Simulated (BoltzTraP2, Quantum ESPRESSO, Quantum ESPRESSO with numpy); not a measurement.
# What limits the mobility in BN

Wanted: Fröhlich constants, polaron energies and a first estimate of mobilities in BN. The cell was relaxed beforehand at this level; its volume lies 5.6 % over that of the starting entry.

Calculated with Quantum ESPRESSO 7.5; DFT LDA, scalar-relativistic, plane waves, PseudoDojo norm-conserving pseudopotentials.

## 1. Starting point

Symmetry: Fmm2, No. 42, orthorhombic system. Conventional cell: a = 2.490 Å, b = 6.495 Å, c = 4.306 Å, α = 90.00°, β = 90.00°, γ = 90.00°. Nearest to B lie 3 N at 1.44 Å. N has 3 B at 1.44 Å nearest. Farther neighbours and most contacts between anions are not listed. That group holds within 0.01 Å; judged at 0.001 Å it is Cm (No. 8).

## 2. Ground state

The self-consistent density of the unstrained cell, on which its band runs build.

File scf.in:

```
&CONTROL
  calculation = 'scf'
  prefix      = 'x'
  outdir      = './tmp'
  pseudo_dir  = './pseudo'
  tprnfor     = .true.
  tstress     = .true.
/
&SYSTEM
  ibrav       = 0
  nat         = 2
  ntyp        = 2
  ecutwfc     = 84.0
  occupations = 'fixed'
  nbnd        = 6
/
&ELECTRONS
  conv_thr         = 1.0d-12
  mixing_beta      = 0.7
  electron_maxstep = 100
/
ATOMIC_SPECIES
 B      10.8100  B.upf
 N      14.0070  N.upf
CELL_PARAMETERS angstrom
     2.487321464   -0.002382553    0.002070078
    -1.238464110    2.157076971   -0.001900714
    -0.622002154   -1.079008877    3.247407109
ATOMIC_POSITIONS crystal
 B      0.002546216   0.002246162  -0.006595019
 N      0.336111181   0.668676235   0.993400019
K_POINTS automatic
 10 10 10 0 0 0
```

Command:

```
> OMP_NUM_THREADS=1 mpirun -n 4 pw.x -nk 4 -in scf.in > scf.out
```

The program printed:

```text
Program PWSCF v.7.5

     This program is part of the open-source Quantum ESPRESSO suite
     for quantum simulation of materials; please cite
         "P. Giannozzi et al., J. Phys.:Condens. Matter 21 395502 (2009);
         "P. Giannozzi et al., J. Phys.:Condens. Matter 29 465901 (2017);
         "P. Giannozzi et al., J. Chem. Phys. 152 154105 (2020);
     in publications or presentations arising from this work. More details at

     G-vector sticks info
     --------------------
[...]
Total force =     0.000026     Total SCF correction =     0.000000

     Computing stress (Cartesian axis) and pressure

          total   stress  (Ry/bohr**3)                   (kbar)     P=        0.95
   0.00000218  -0.00000004   0.00000041            0.32       -0.01        0.06
  -0.00000004   0.00000214  -0.00000024           -0.01        0.31       -0.03
   0.00000041  -0.00000024   0.00001500            0.06       -0.03        2.21

     Writing all to output data dir ./tmp/x.save/ :
     XML data file, charge density, pseudopotentials, collected wavefunctions

   JOB DONE.
[key lines of the parts left out:]
!    total energy              =     -26.84260982 Ry
convergence has been achieved in  13 iterations
```

Wall time 23 s (4 MPI ranks of Arm Neoverse V2, shared host); peak memory 0.08 GiB; 93 s of CPU time.

Numbers from this step:

```yaml
free_energy: -365.2123 eV
energy_per_atom: -182.6062 eV
volume_per_atom: 8.707 Å³
pressure: 0.09467 GPa
gap_on_the_ground_state_mesh: 3.347 eV
```

At this level the gap is 3.35 eV on the k-mesh of the self-consistent run, which can miss the band edges.

## 3. Effective masses

Central differences along 13 directions give the curvature at each extremum. Two step lengths are used, which the caption names.

File bands.in:

```
&CONTROL
  verbosity = 'high'
  calculation = 'bands'
  prefix      = 'x'
  outdir      = './tmp'
  pseudo_dir  = './pseudo'
/
&SYSTEM
  nbnd = 12
  ibrav       = 0
  nat         = 2
  ntyp        = 2
  ecutwfc     = 84.0
  occupations = 'fixed'
/
&ELECTRONS
  diago_full_acc = .true.
  diago_thr_init = 1.0d-9
  conv_thr         = 1.0d-12
  mixing_beta      = 0.7
  electron_maxstep = 100
/
ATOMIC_SPECIES
 B      10.8100  B.upf
 N      14.0070  N.upf
CELL_PARAMETERS angstrom
     2.487321464   -0.002382553    0.002070078
    -1.238464110    2.157076971   -0.001900714
    -0.622002154   -1.079008877    3.247407109
ATOMIC_POSITIONS crystal
 B      0.002546216   0.002246162  -0.006595019
 N      0.336111181   0.668676235   0.993400019
K_POINTS crystal
 106
  -0.500000000 -0.500000000 -0.500000000 1
  -0.484165220 -0.507884307 -0.503959789 1
  -0.500015168 -0.486267621 -0.506869184 1
  -0.499986821 -0.500012100 -0.479326364 1
  -0.488813845 -0.495864789 -0.507657240 1
  -0.488792394 -0.515285305 -0.497942747 1
  -0.488793801 -0.505583603 -0.488181526 1
  -0.488812438 -0.505566491 -0.517418462 1
      [... 98 more points cut here ...]
```

Command:

```
> OMP_NUM_THREADS=1 mpirun -n 4 pw.x -nk 4 -in bands.in > bands.out
```

The program printed:

```text
[banner, memory and clock lines left out]
Program PWSCF v.7.5

     Atomic positions and unit cell read from directory:
     ./tmp/x.save/

     G-vector sticks info

     bravais-lattice index     =            0
     lattice parameter (alat)  =       4.7004  a.u.
     unit-cell volume          =     117.5176 (a.u.)^3
     number of atoms/cell      =            2
     number of atomic types    =            2
     number of electrons       =         8.00
     number of Kohn-Sham states=           12
     kinetic-energy cutoff     =      84.0000  Ry
[...]
25.7018  26.5677  31.0694  31.6895

          k =-0.5002-0.8486-0.7660 (  1532 PWs)   bands (ev):

    -9.4531  -3.9485   0.5497   3.1551   8.3417  14.9957  19.6695  24.1452
    25.6970  26.5762  31.0758  31.6907

          k =-0.5002-0.8644-0.7502 (  1534 PWs)   bands (ev):

    -9.4529  -3.9563   0.5600   3.1631   8.3407  14.9797  19.6709  24.0868
    25.7475  26.5899  31.0659  31.5673

     [... levels at further points cut ...]
          k = 0.3846 0.6145 0.3647 (  1533 PWs)   bands (ev):

    -9.0915  -3.4845  -1.9612   5.0597  10.0997  17.0985  18.5571  19.1786
    21.9817  24.8612  28.3308  31.0191

     XML data file, pseudopotentials, collected wavefunctions
```

The job ended after 4.5 s (4 MPI ranks; peak memory 0.09 GiB).

Numbers from this step:

```
gap                             : 3.245 eV
least direct gap at the extrema : 5.038 eV
```

Principal masses from central differences at 0.008 and 0.03 1/Å; none where several bands meet, where no mass tensor could be fitted or where the gap at the point is too small for a parabola; 0.04 and 0.08 1/Å away from Γ, where the plane-wave count jumps with k. Band extrema:

| band | point | k1 | k2 | k3 | valleys in the zone | degeneracy | E - E_VBM (eV) | direct gap there (eV) | m1 (m_e) | m2 (m_e) | m3 (m_e) | DOS mass of one valley (m_e) | conductivity mass (m_e) | non-parabolicity (1/eV) |
| --- | --- | --- | --- | --- | --- | --- | --- | --- | --- | --- | --- | --- | --- | --- |
| conduction | Y_2 | -0.5 | -0.5 | 0.5 | 1 | 1 | 3.245 | 5.175 | 0.212 | 0.737 | 2.29 | 0.71 | 0.46 | - |
| valence | (-0.63,0.37,0.13) | 0.366 | 0.366 | 0.134 | 2 | 1 | 0 | 5.038 | 0.652 | 0.792 | 1.8 | 0.977 | 0.896 | - |

The refined gap is 3.245 eV, 102 meV under the value on the ground-state mesh, which misses an extremum.

## 4. Deformation potentials

Levels of different cells share no zero. Differences between bands need none; single edges are taken against the potential at the nuclei.

This step: DFT LDA, scalar-relativistic, plane waves, PseudoDojo norm-conserving pseudopotentials (Quantum ESPRESSO with numpy post-processing).

Central differences at +-0.01; hydro per unit volume strain; mean over a degenerate set; potential at the nuclei: smooth potential under a Gaussian of 0.2 Å, mean over atoms; neither reference gives absolute potentials. Deformation, by row:

| strain | band | point | kx (Å⁻¹) | ky (Å⁻¹) | kz (Å⁻¹) | dE/d(strain), from the electrostatic potential at the nuclei (eV) | the same from the deepest semicore band (eV) | lowest branch less the mean (eV) | highest branch less the mean (eV) |
| --- | --- | --- | --- | --- | --- | --- | --- | --- | --- |
| xx | conduction | Y_2 | -1.262 | 0.731 | -0.966 | 0.034 | - | - | - |
| xx | valence | (-0.63,0.37,0.13) | -0.923 | 1.316 | 0.001 | 5.61 | - | - | - |

## 5. Zone-centre phonons and dielectric response

The response to fields and displacements at Γ gives ε∞, the Born charges and the optical modes.

This step: DFT LDA, scalar-relativistic, plane waves, PseudoDojo norm-conserving pseudopotentials (Quantum ESPRESSO 7.5).

File ph.in:

```
phonons
&INPUTPH
  prefix = 'x'
  outdir = './tmp'
  fildyn = 'g.dyn'
  tr2_ph = 1.0d-16
  epsil  = .true.
/
0.000000000 0.000000000 0.000000000
```

scf.in is that of step 2.

Command:

```
> OMP_NUM_THREADS=1 mpirun -n 4 ph.x -nk 4 -in ph.in > ph.out
```

The program printed:

```text
[banner, memory and clock lines left out]
Program PHONON v.7.5

     ./tmp/x.save/

     IMPORTANT: XC functional enforced from input :
     Exchange-correlation= PW
                           (   1   4   0   0   0   0   0)
     Any further DFT definition will be discarded
     Please, verify this is what you really want

     G-vector sticks info

     Reading collected, re-writing distributed wavefunctions in ./tmp/

     Number and degeneracy of irreps per q-point
       N         xq(1)         xq(2)         xq(3)   N irreps
[...]
freq (    5) =      41.619556 [THz] =    1388.278960 [cm-1]
     freq (    6) =      41.638799 [THz] =    1388.920831 [cm-1]
 **************************************************************************

     Mode symmetry, C_1 (1)     point group:

     freq (   1-   1) =         -2.2  [cm-1]   --> A               I+R
     freq (   2-   2) =         -1.5  [cm-1]   --> A               I+R
     freq (   3-   3) =         -1.3  [cm-1]   --> A               I+R
     freq (   4-   4) =        766.1  [cm-1]   --> A               I+R
     freq (   5-   5) =       1388.3  [cm-1]   --> A               I+R
     freq (   6-   6) =       1388.9  [cm-1]   --> A               I+R
```

The job ended after 4.1 min (4 MPI ranks; peak memory 0.1 GiB; 17 min of CPU time).

This step gave:

| Item | Value |
| --- | --- |
| Γ frequencies | -2.15, -1.49, -1.35, 766.1, 1388, 1389 cm⁻¹ (negative: imaginary), no sum rule, no LO-TO term |
| Γ symmetry | A I+R, A I+R, A I+R, A I+R, A I+R, A I+R |

ε∞:

```
 4.89 -0.01  0.00
-0.01  4.88  0.00
 0.00  0.00  2.76
```

Born charge (rows field, columns displacement), before the sum rule (e), principal values of the symmetric part by kind of site:

| atom | atoms with these values | low | middle | high | mean |
| --- | --- | --- | --- | --- | --- |
| B1 | 1 | 0.75 | 2.68 | 2.69 | 2.04 |
| N2 | 1 | -2.69 | -2.68 | -0.75 | -2.04 |

In full for B1:

```
2.68 0.00 0.00
0.00 2.69 0.00
0.00 0.00 0.75
```

Normalised displacements of the dynamical-matrix file; no sum rule. The modes at Γ (shares of kinetic energy by element, %):

| mode | frequency (cm⁻¹) | symmetry | B % | N % |
| --- | --- | --- | --- | --- |
| 1 | -2.2 | A I+R | 44 | 56 |
| 2 | -1.5 | A I+R | 44 | 56 |
| 3 | -1.3 | A I+R | 44 | 56 |
| 4 | 766.1 | A I+R | 56 | 44 |
| 5 | 1388.3 | A I+R | 56 | 44 |
| 6 | 1388.9 | A I+R | 56 | 44 |

Displacements in mode 4 (766.1 cm⁻¹), the largest set to 1:
```
B1   0.00  0.00  1.00
N2   0.00  0.00 -0.77
```

Displacements in mode 6 (1388.9 cm⁻¹), the largest set to 1:
```
B1  -0.58 -1.00  0.00
N2   0.45  0.77  0.00
```

The principal values of the ε∞ are 2.76, 4.87 and 4.90. Mean Born charge (rows field, columns displacement), before the sum rule: B1 2.04, N2 -2.04 e.

## 6. dynmat.x

The dynamical matrix is diagonalised with the sum rule, and the modes' dipoles give the ionic part of the static constant.

File dynmat.in:

```
&INPUT
  fildyn = 'g.dyn'
  asr    = 'simple'
  fileig = 'dynmat.eig'
  lperm  = .true.
/
```

Command:

```
> dynmat.x -in dynmat.in > dynmat.out
```

The program printed:

```text
[banner, memory and clock lines left out]
Program DYNMAT v.7.5

     Reading Dynamical Matrix from file g.dyn
     ...Force constants read
     ...epsilon and Z* read
     A direction for q was not specified:TO-LO splitting will be absent
     Max |d(i,j)-d*(j,i)| =  0.000002
     Max |d(i,j)-d*(j,i)|/|d(i,j)|:   0.3280%

     Polarizability (A^3 units)
     multiply by 0.485791 for Clausius-Mossotti correction
         5.393732   -0.020573    0.002026
        -0.020573    5.370161   -0.000945
         0.002026   -0.000945    2.437795

     IR activities are in (D/A)^2/amu units

# mode   [cm-1]    [THz]      IR
    1     -0.00   -0.0000    0.0000
    2     -0.00   -0.0000    0.0000
    3     -0.00   -0.0000    0.0000
    4    766.14   22.9683    2.1072
    5   1388.28   41.6196   27.1871
    6   1388.92   41.6388   27.3006

Electronic dielectric permittivity tensor (relative, adimensional)
[...]
... with zone-center polar mode contributions
[...]
-0.012411    6.607019   -0.001182
         0.002501   -0.001182    3.198815
```

Run time: 0.47 s. Hardware: 1 thread; peak memory 0.1 GiB.

Unit eigenvectors of the mass-weighted matrix after the sum rule; no LO-TO term. Modes at Γ, with each element's share of the kinetic energy:

| mode | frequency (cm⁻¹) | symmetry | B % | N % |
| --- | --- | --- | --- | --- |
| 1 | 0.0 | A I+R | 44 | 56 |
| 2 | 0.0 | A I+R | 44 | 56 |
| 3 | 0.0 | A I+R | 44 | 56 |
| 4 | 766.1 | A I+R | 56 | 44 |
| 5 | 1388.3 | A I+R | 56 | 44 |
| 6 | 1388.9 | A I+R | 56 | 44 |

Each mode apart, no LO-TO term. Lines of the infrared spectrum (strongest = 100):

| position (cm⁻¹) | label | IR intensity, relative |
| --- | --- | --- |
| 766 | A I+R | 7.7 |
| 1388 | A I+R | 100 |
| 1389 | A I+R | 100 |

ε₀ (ions relaxed, fixed cell):

```
 6.62 -0.01  0.00
-0.01  6.61  0.00
 0.00  0.00  3.20
```

The highest mode in this list at Γ, 1388.9 cm⁻¹, has its largest share on B (56 % of the kinetic energy). The infrared spectrum is led by the line at 1389 cm⁻¹ (A I+R), followed by 1388 (A I+R) and 766 (A I+R).

## 7. Zone-centre modes with the field of longitudinal waves

File dynmat.in:

```
&INPUT
  fildyn = 'g.dyn'
  asr    = 'simple'
  fileig = 'dynmat.eig'
  q(1)   = 1.0
  q(2)   = 0.0
  q(3)   = 0.0
/
```

Command:

```
> dynmat.x -in dynmat.in > dynmat.out
```

The program printed:

```text
[banner, memory and clock lines left out]
Program DYNMAT v.7.5

     Reading Dynamical Matrix from file g.dyn
     ...Force constants read
     ...epsilon and Z* read
     Max |d(i,j)-d*(j,i)| =  0.000002
     Max |d(i,j)-d*(j,i)|/|d(i,j)|:   0.2416%

     Polarizability (A^3 units)
     multiply by 0.485791 for Clausius-Mossotti correction
         5.393732   -0.020573    0.002026
        -0.020573    5.370161   -0.000945
         0.002026   -0.000945    2.437795

     IR activities are in (D/A)^2/amu units

# mode   [cm-1]    [THz]      IR
    1     -0.00   -0.0000    0.0000
    2     -0.00   -0.0000    0.0000
    3     -0.00   -0.0000    0.0000
    4    766.14   22.9683    2.1072
    5   1388.76   41.6339   27.2718
    6   1615.27   48.4247   27.2158
```

The job ended after 0.47 s (1 thread; peak memory 0.1 GiB).

## 8. Zone-centre modes with the field of longitudinal waves

File dynmat.in:

```
&INPUT
  fildyn = 'g.dyn'
  asr    = 'simple'
  fileig = 'dynmat.eig'
  q(1)   = 0.0
  q(2)   = 0.0
  q(3)   = 1.0
/
```

Command:

```
> dynmat.x -in dynmat.in > dynmat.out
```

The program printed:

```text
[banner, memory and clock lines left out]
Program DYNMAT v.7.5

     Reading Dynamical Matrix from file g.dyn
     ...Force constants read
     ...epsilon and Z* read
     Max |d(i,j)-d*(j,i)| =  0.000002
     Max |d(i,j)-d*(j,i)|/|d(i,j)|:   0.2781%

     Polarizability (A^3 units)
     multiply by 0.485791 for Clausius-Mossotti correction
         5.393732   -0.020573    0.002026
        -0.020573    5.370161   -0.000945
         0.002026   -0.000945    2.437795

     IR activities are in (D/A)^2/amu units

# mode   [cm-1]    [THz]      IR
    1     -0.00   -0.0000    0.0000
    2     -0.00   -0.0000    0.0000
    3      0.00    0.0000    0.0000
    4    824.93   24.7307    2.1072
    5   1388.28   41.6196   27.1871
    6   1388.92   41.6388   27.3006
```

Elapsed: 0.46 s, on 1 thread; peak memory 0.1 GiB.

## 9. Models fed with these numbers

The masses and dielectric data now enter closed formulas: Feynman's polaron for polar coupling.

This step: DFT LDA, scalar-relativistic, plane waves, PseudoDojo norm-conserving pseudopotentials (Quantum ESPRESSO with numpy post-processing).

This step gave:

```yaml
electron_hydrogenic_level: 209 meV, effective-mass donor or acceptor, conductivity mass and static constant
electron_bohr_radius: 6.3 Å
froehlich_estimate_of_the_gap_shift: -145.4 meV, zero-point, weak-coupling estimate
```

Isotropic Froehlich model, one effective LO mode; binding, v, w, mass and radius near 0 K, while the mobility takes v and w at 300 K. Polarons, by row:

| carrier | Froehlich alpha | alpha hw (meV) | Feynman binding energy (meV) | v | w | model mass v²/w² (band masses) | radius (Å) | Hellwarth mobility at 300 K (cm²/Vs) |
| --- | --- | --- | --- | --- | --- | --- | --- | --- |
| electron | 0.466 | 66.9 | 67.6 | 3 | 2.89 | 1.08 | 22.9 | 1060 |
| hole | 0.547 | 78.5 | 79.4 | 3.01 | 2.88 | 1.09 | 18 | 455 |

Polar modes alone. Electron mobility, Hellwarth polaron against temperature:

| temperature (K) | electron mobility, Hellwarth polaron (cm²/Vs) |
| --- | --- |
| 100 | 2.5e7 |
| 150 | 1.4e5 |
| 200 | 11800 |
| 300 | 1060 |
| 400 | 336 |
| 500 | 174 |
| 700 | 83.7 |

Polar modes alone. Hole mobility, Hellwarth polaron against temperature:

| temperature (K) | hole mobility, Hellwarth polaron (cm²/Vs) |
| --- | --- |
| 100 | 1.1e7 |
| 150 | 62200 |
| 200 | 5070 |
| 300 | 455 |
| 400 | 145 |
| 500 | 74.7 |
| 700 | 36 |

Formulas: α = (e²/4πε₀ħ)(1/ε∞ − 1/ε₀)√(m/2ħω) with the density-of-states mass of one valley; Feynman's variational v and w at temperature (Ōsaka), with Hellwarth's mobility on the conductivity mass; acoustic rate ∝ D² kT g(E)/C; Brooks–Herring impurities; elastic rates added at each energy, and the polar term solved with its in-scattering on Rode's ladder of energies E ± ħω; hydrogenic level 13.6 eV · m/ε₀² on the conductivity mass.

The models took:

| Property | Result |
| --- | --- |
| masses from | DFT LDA, scalar-relativistic, plane waves, PseudoDojo norm-conserving pseudopotentials  |
| coupling from | DFT LDA, scalar-relativistic, plane waves, PseudoDojo norm-conserving pseudopotentials  |
| ε∞ | 4.176  |
| ε static | 5.476  |
| LO energy | 143.5 meV, effective (Hellwarth-Biaggio B) |
| electron DOS mass | 0.71 m_e, one valley and band |
| electron conductivity mass | 0.46 m_e |
| electron valleys or bands | 1  |
| hole DOS mass | 0.977 m_e, one valley and band |
| hole conductivity mass | 0.896 m_e |
| hole valleys or bands | 2  |

## 10. Outcome

```yaml
electron_polaron: α = 0.466, binding 67.6 meV, Hellwarth mobility (polar modes) 1060 cm²/Vs at 300 K
hole_polaron: α = 0.547, binding 79.4 meV, Hellwarth mobility (polar modes) 455 cm²/Vs at 300 K
electron_hydrogenic_level: 209 meV, effective-mass donor or acceptor, conductivity mass and static constant
electron_bohr_radius: 6.3 Å
froehlich_estimate_of_the_gap_shift: -145.4 meV, zero-point, weak-coupling estimate
```

What this shows: Both carriers couple weakly to the polar modes (α under 1), and a band picture holds. No relaxation-time mobility is given for the electron: no elastic constants were obtained for the acoustic part. No relaxation-time mobility is given for the hole: no elastic constants were obtained for the acoustic part. The continuum model cannot tell whether a carrier traps itself on a few atoms, as holes do in many halides and oxides. The masses differ strongly by direction, which one averaged mobility hides. These are closed-form models on parabolic, isotropic bands, good for trends. They leave out intervalley, optical deformation and piezoelectric scattering, so where polar coupling is weak the mobilities can be several times too high, for holes up to ten times. Semilocal functionals usually give gaps that are too small, and light masses that are too light along with them.

[Launcher and loader lines and one remark on files are left out of these logs.]

[Logs are printed without paths, hosts, clocks, repeated set-up lines and the standing remarks that a program may print on its own settings, such as how far it seeks lower states.]

[Hosts, paths, dates, database ids (printed as entryN), source tags and the programs' standing remarks are cut or masked in the printed files.]
